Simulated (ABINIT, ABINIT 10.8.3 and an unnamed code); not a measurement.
# Do two plane-wave codes agree on ZnWO4 (P2/c)?

Wanted: a cross-check of GW on ZnWO4 (P2/c) between programs and kinds of potentials.

Calculated with ABINIT 10.8.3 and the unnamed code; LDA and many-body steps on it, plane waves.

Report form: the programs' logs are mostly left out.

## Step 1: Set-up

Symmetry: P2/c, No. 13, monoclinic system. The conventional cell has a = 4.699 Å, b = 5.729 Å, c = 4.937 Å, α = 90.00°, β = 90.61°, γ = 90.00°. Nearest to Zn lie 6 O at 2.03 to 2.23 Å. Nearest to W lie 6 O at 1.80 to 2.14 Å. O has 2 W at 1.92 to 2.14 Å and 1 Zn at 2.03 Å nearest. O has 1 W at 1.80 Å and 2 Zn at 2.09 to 2.23 Å nearest. Farther neighbours and most contacts between anions are not listed.

The cell and positions come from the Crystallography Open Database and are kept as given unless a step says otherwise. Spin-orbit coupling is left out unless a step names it.

## Step 2: Empty states on the mesh, 4×2×2 mesh, 498 bands

This step: ABINIT 10.8.3; DFT, LDA, plane waves, norm-conserving pseudopotentials.

The sums over transitions need many empty states on a uniform mesh; this step solves for them.

File run.abi:

```
acell 3*1.0 Angstrom
rprim 
  4.698600000000 0.000000000000 0.000000000000
  0.000000000000 5.729300000000 0.000000000000
  -0.052988409000 0.000000000000 4.936415614400
ntypat 3
znucl 30 74 8
natom 12
typat 1 1 2 2 3 3 3 3 3 3 3 3
xred 
  0.500000000000 0.684000000000 0.250000000000
  0.500000000000 0.316000000000 0.750000000000
  0.000000000000 0.182580000000 0.250000000000
  0.000000000000 0.817420000000 0.750000000000
  0.216900000000 0.105100000000 0.936300000000
  0.783100000000 0.105100000000 0.563700000000
  0.783100000000 0.894900000000 0.063700000000
  0.216900000000 0.894900000000 0.436300000000
  0.256500000000 0.377700000000 0.399600000000
  0.743500000000 0.377700000000 0.100400000000
  0.743500000000 0.622300000000 0.600400000000
  0.256500000000 0.622300000000 0.899600000000
pp_dirpath "pseudos"
pseudos "Zn.upf, W.upf, O.upf"
ecut 36
ngkpt 4 2 2
nshiftk 1
shiftk 0 0 0
kptopt 1
chksymbreak 0
iscf -2
irdden 1
istwfk *1
nband 498
nbdbuf 44
tolwfr 1e-09
nstep 60
prtvol 0
indata_prefix "in"
outdata_prefix "out"
tmpdata_prefix "tmp"
```

On the command line:

```
$ OMP_NUM_THREADS=1 mpirun -n 12 abinit run.abi > log
```

This step gave:

```
gap                                                           : 2.885 eV
k of the valence top                                          : 0, 0.5, 0
k of the conduction bottom                                    : 0, 0.5, 0
least direct gap                                              : 2.885 eV
k points computed                                             : 12
lowest point of the top converged band, above the valence top : 110.8532 eV
```

On this mesh the gap is 2.885 eV.

The density comes from a self-consistent run that is not shown.

## Step 3: Screening, 4×2×2 mesh, 219 bands, screening to 141.5 eV

The RPA dielectric matrix is built and inverted for each q.

This step: RPA screening on LDA, plane waves, norm-conserving pseudopotentials.

Changes to run.abi since step 2:

```diff
@@ -30,10 +30,11 @@
 chksymbreak 0
-iscf -2
-irdden 1
 istwfk *1
-nband 498
-nbdbuf 44
-tolwfr 1e-09
-nstep 60
-prtvol 0
+occopt 1
+irdwfk 1
+optdriver 3
+nband 219
+ecuteps 5.2
+inclvkb 2
+awtr 1
+symchi 1
 indata_prefix "in"
```

On the command line:

```
$ OMP_NUM_THREADS=1 mpirun -n 16 abinit run.abi > log
```

Numbers from this step:

```yaml
eps_infinity_with_local_fields_on_this_mesh_along_the_program_s_q_direction: 5.530
the_same_without_local_fields: 6.331
plasma_frequency: 34.69 eV
plane_waves_in_the_screening_matrix: 519
```

Local fields lower ε∞ by 13 %. On a Γ-centred mesh this coarse the value itself is usually too large, while a short band sum pulls it down.

## Step 4: ABINIT, norm-conserving, Godby-Needs plasmon pole

The self-energy is evaluated for the states that the input lists, and the levels follow from it, in one-shot runs by the linearised quasiparticle equation.

This step: G0W0 on LDA, plane waves, norm-conserving pseudopotentials.

Changes to run.abi since step 3:

```diff
@@ -33,8 +33,17 @@
 irdwfk 1
-optdriver 3
+optdriver 4
 nband 219
+gwcalctyp 0
+ecutsigx 36
+symsigma 1
+nkptgw 2
+kptgw 
+  0.0000000000 0.5000000000 0.0000000000
+  0.0000000000 0.0000000000 0.0000000000
+bdgw 
+  57 60
+  57 60
 ecuteps 5.2
-inclvkb 2
-awtr 1
-symchi 1
+irdscr 1
+ppmodel 1
 indata_prefix "in"
```

Numbers from this step:

| Item | Value |
| --- | --- |
| G0W0 gap on the points computed | 4.683 eV |
| starting gap on the mesh | 2.885 eV |
| k of the valence top | 0, 0.5, 0 |
| k of the conduction bottom | 0, 0.5, 0 |
| Z at the valence top | 0.787 |
| Z at the conduction bottom | 0.825 |
| least direct G0W0 gap on the computed points | 4.683 eV |

The gap on the mesh goes from 2.88 eV to 4.68 eV, a correction of +1.80 eV.

## Step 5: Screening, 4×2×2 mesh, 219 bands, screening to 141.5 eV

This step: RPA screening on LDA, plane waves, norm-conserving pseudopotentials.

Changes to run.abi since step 4:

```diff
@@ -33,17 +33,14 @@
 irdwfk 1
-optdriver 4
+optdriver 3
 nband 219
-gwcalctyp 0
-ecutsigx 36
-symsigma 1
-nkptgw 2
-kptgw 
-  0.0000000000 0.5000000000 0.0000000000
-  0.0000000000 0.0000000000 0.0000000000
-bdgw 
-  57 60
-  57 60
 ecuteps 5.2
-irdscr 1
-ppmodel 1
+inclvkb 2
+awtr 1
+symchi 1
+gwcalctyp 2
+nfreqre 16
+freqremax 40 eV
+nfreqim 8
+spmeth 1
+nomegasf 120
 indata_prefix "in"
```

This step gave:

- ε∞ with local fields, on this mesh, along the program's q direction: 5.637
- the same without local fields: 6.471
- plasma frequency: 34.69 eV
- plane waves in the screening matrix: 519

## Step 6: ABINIT, norm-conserving, contour deformation

This step: G0W0 on LDA, plane waves, norm-conserving pseudopotentials.

Changes to run.abi since step 5:

```diff
@@ -33,14 +33,17 @@
 irdwfk 1
-optdriver 3
+optdriver 4
 nband 219
+gwcalctyp 2
+ecutsigx 36
+symsigma 1
+nkptgw 2
+kptgw 
+  0.0000000000 0.5000000000 0.0000000000
+  0.0000000000 0.0000000000 0.0000000000
+bdgw 
+  57 60
+  57 60
 ecuteps 5.2
-inclvkb 2
-awtr 1
-symchi 1
-gwcalctyp 2
-nfreqre 16
-freqremax 40 eV
-nfreqim 8
-spmeth 1
-nomegasf 120
+irdscr 1
+gwmem 01
 indata_prefix "in"
```

This step gave:

| Quantity | Value |
| --- | --- |
| G0W0 gap on the points computed | 4.625 eV |
| starting gap on the mesh | 2.885 eV |
| k of the valence top | 0, 0.5, 0 |
| k of the conduction bottom | 0, 0.5, 0 |
| Z at the valence top | 0.742 |
| Z at the conduction bottom | 0.782 |
| least direct G0W0 gap on the computed points | 4.625 eV |

Against G0W0 in ABINIT (4×2×2 mesh, 219 bands, screening to 141.5 eV, Godby-Needs plasmon pole), the gap moves by −0.058 eV.

## Step 7: unnamed code, norm-conserving, Godby-Needs plasmon pole

This step: unnamed code; G0W0 on LDA, plane waves, norm-conserving pseudopotentials.

Now the one-shot GW correction: screening in the RPA, then the self-energy of the levels asked for.

File input.yaml:

```yaml
crystal:
  lattice:
    - [4.6986, 0.0, 0.0]
    - [0.0, 5.7293, 0.0]
    - [-0.052988409, 0.0, 4.9364156144]
  atoms:
    - { symbol: Zn, position: [0.5, 0.684, 0.25] }
    - { symbol: Zn, position: [0.5, 0.316, 0.75] }
    - { symbol: W, position: [0.0, 0.18258, 0.25] }
    - { symbol: W, position: [0.0, 0.81742, 0.75] }
    - { symbol: O, position: [0.2169, 0.1051, 0.9363] }
    - { symbol: O, position: [0.7831, 0.1051, 0.5637] }
    - { symbol: O, position: [0.7831, 0.8949, 0.0637] }
    - { symbol: O, position: [0.2169, 0.8949, 0.4363] }
    - { symbol: O, position: [0.2565, 0.3777, 0.3996] }
    - { symbol: O, position: [0.7435, 0.3777, 0.1004] }
    - { symbol: O, position: [0.7435, 0.6223, 0.6004] }
    - { symbol: O, position: [0.2565, 0.6223, 0.8996] }
kpoints:
  mp_grid: { grid: [4, 2, 2] }
hamiltonian:
  xc: lda
  pseudopotentials: { kind: nc, accuracy: standard }
scf:
  occupations: { method: fixed }
gw:
  n_empty_bands: 161
  ecut_chi: 141.5
  qp_bands: [v2, c2]
  qp_kpoints: [[0.0, 0.5, 0.0], [0.0, 0.0, 0.0]]
  screening: { model: godby_needs }
  pair_densities: pseudo
  plasmon_pole_fit_frequency: 34.6933
basis:
  ecutwfc: 979.61
```

On the command line:

```
$ dft run input.yaml --threads 16 --pin off --max-ram 29491MiB --backend cpu --events-out ev --progress --plain --runs-dir out
```

Elapsed: 45 s, on 16 threads; peak memory 3.6 GiB; 11 min of CPU time.

This step gave:

```yaml
g0w0_gap_on_the_points_computed: 4.746 eV
starting_gap_on_the_mesh: 2.883 eV
z_at_the_valence_top: 0.7843
z_at_the_conduction_bottom: 0.8235
k_of_the_valence_top: 0, -0.5, 0
k_of_the_conduction_bottom: 0, -0.5, 0
gap_by_the_linearised_equation: 4.754 eV
```

Against G0W0 in ABINIT (4×2×2 mesh, 219 bands, screening to 141.5 eV, Godby-Needs plasmon pole), the gap moves by +0.063 eV.

## Step 8: unnamed code, PAW, contour deformation

This step: G0W0 on LDA, plane waves, PAW.

Changes to input.yaml since step 7:

```diff
@@ -22,3 +22,2 @@
   xc: lda
-  pseudopotentials: { kind: nc, accuracy: standard }
 scf:
@@ -30,6 +29,2 @@
   qp_kpoints: [[0.0, 0.5, 0.0], [0.0, 0.0, 0.0]]
-  screening: { model: godby_needs }
-  pair_densities: pseudo
-  plasmon_pole_fit_frequency: 34.6933
-basis:
-  ecutwfc: 979.61
+  screening: { model: contour_deformation }
```

Elapsed: 40 s, on 16 threads; peak memory 1.6 GiB; 8.6 min of CPU time.

Numbers from this step:

```yaml
g0w0_gap_on_the_points_computed: 4.520 eV
starting_gap_on_the_mesh: 2.851 eV
z_at_the_valence_top: 0.7406
z_at_the_conduction_bottom: 0.7826
k_of_the_valence_top: 0, -0.5, 0
k_of_the_conduction_bottom: 0, -0.5, 0
gap_by_the_linearised_equation: 4.556 eV
```

Against G0W0 in ABINIT (4×2×2 mesh, 219 bands, screening to 141.5 eV, contour deformation), the gap moves by −0.105 eV.

## Step 9: unnamed code, norm-conserving, contour deformation

This step: G0W0 on LDA, plane waves, norm-conserving pseudopotentials.

Changes to input.yaml since step 8:

```diff
@@ -22,2 +22,3 @@
   xc: lda
+  pseudopotentials: { kind: nc, accuracy: standard }
 scf:
@@ -30 +31,4 @@
   screening: { model: contour_deformation }
+  pair_densities: pseudo
+basis:
+  ecutwfc: 979.61
```

Elapsed: 60 s, on 16 threads; peak memory 3.6 GiB.

Numbers from this step:

| Quantity | Value |
| --- | --- |
| G0W0 gap on the points computed | 4.683 eV |
| starting gap on the mesh | 2.883 eV |
| k of the valence top | 0, -0.5, 0 |
| k of the conduction bottom | 0, -0.5, 0 |
| gap by the linearised equation | 4.717 eV |

Against G0W0 in ABINIT (4×2×2 mesh, 219 bands, screening to 141.5 eV, contour deformation), the gap moves by +0.058 eV.

## Step 10: Side by side

Times are wall times on the hardware named with each run, good to a factor of about two.

| run | mesh | bands | screening cutoff (eV) | DFT gap (eV) | gap on the mesh (eV) | direct (eV) | ε∞ used | time |
| --- | --- | --- | --- | --- | --- | --- | --- | --- |
| ABINIT, norm-conserving, Godby-Needs plasmon pole | 4×2×2 | 219 | 141.5 | 2.885 | 4.683 | 4.683 | 5.53 | - |
| ABINIT, norm-conserving, contour deformation | 4×2×2 | 219 | 141.5 | 2.885 | 4.625 | 4.625 | 5.64 | - |
| unnamed code, norm-conserving, Godby-Needs plasmon pole | 4×2×2 | 219 | 141.5 | 2.883 | 4.746 | - | 5.27 | 45 s |
| unnamed code, PAW, contour deformation | 4×2×2 | 211 | 141.5 | 2.851 | 4.520 | - | 5.31 | 40 s |
| unnamed code, norm-conserving, contour deformation | 4×2×2 | 219 | 141.5 | 2.883 | 4.683 | - | 5.27 | 60 s |

## Step 11: Outcome

```yaml
abinit_norm_conserving_godby_needs_plasmon_pole: 4.683 eV
abinit_norm_conserving_contour_deformation: 4.625 eV
dft_norm_conserving_godby_needs_plasmon_pole: 4.746 eV
dft_paw_contour_deformation: 4.520 eV
dft_norm_conserving_contour_deformation: 4.683 eV
known_limits: not at the basis limit; d shell near the gap, gap tends to lie low; no spin-orbit coupling; coarse k mesh
```

**Reading.** The unnamed code, norm-conserving, Godby-Needs plasmon pole lies +0.063 eV from ABINIT, norm-conserving, Godby-Needs plasmon pole; the starts differ by −0.002 eV and the shifts by +0.064 eV. The unnamed code solves the quasiparticle equation for its root while ABINIT linearises it; linearised, the unnamed code gives 4.754 eV, +0.071 eV from ABINIT. The unnamed code, PAW, contour deformation lies −0.105 eV from ABINIT, norm-conserving, contour deformation; the starts differ by −0.034 eV and the shifts by −0.071 eV. The unnamed code solves the quasiparticle equation for its root while ABINIT linearises it; linearised, the unnamed code gives 4.556 eV, −0.069 eV from ABINIT. The unnamed code, norm-conserving, contour deformation lies +0.058 eV from ABINIT, norm-conserving, contour deformation; the starts differ by −0.002 eV and the shifts by +0.060 eV. The unnamed code solves the quasiparticle equation for its root while ABINIT linearises it; linearised, the unnamed code gives 4.717 eV, +0.092 eV from ABINIT. Rows with PAW differ in potentials and in the treatment of core-valence exchange; only pairs with norm-conserving files and the same frequency model test the programs themselves. The unnamed code builds its density on the GW mesh itself and its time holds the whole chain; ABINIT read a density from a denser mesh. Bands and cutoff are finite, so the gap is not at the basis limit. The miss can reach some tenths of an eV and take either sign; the mesh is an error of its own. In the G0W0 runs levels were corrected at 2 k points alone, so a gap called «on the mesh» is the least over those, and an edge elsewhere would be missed. The 4×2×2 mesh is coarse for this cell (its supercell is 10 Å along the shortest edge). The RPA ε∞ on it, from the LDA start, is 5.01, 5.09 and 5.72; such meshes misread the long-range screening, most where the gap is narrow. A d shell, filled or nearly so, lies near the gap. One-shot GW converges very slowly in bands there, not always from below, and on a semilocal start the gap tends to come out low; starts rich in exact exchange can overshoot instead. The many-body steps are scalar-relativistic: spin-orbit coupling is not in them.

[Paths, hosts, dates, memory and timing lines, banners, echoed tables and standing remarks are left out of the program output.]

[Logs are printed without paths, hosts, clocks, repeated set-up lines and the standing remarks that a program may print on its own settings, such as how far it seeks lower states.]

[Runs of the session that timed out or met a known fault of the program may be left out.]

[Hosts, paths, dates, database ids (printed as entryN), source tags and the programs' standing remarks are cut or masked in the printed files.]

[G0W0 gaps are taken among the corrected bands and points alone; a level outside them can change the order at an edge.]

[Where the unnamed code stands beside ABINIT at settings called matched, ABINIT's density can come from a denser mesh and the files from another edition; pairs whose starting gaps differed by over 0.03 eV were left out, so agreement reads better than it is.]
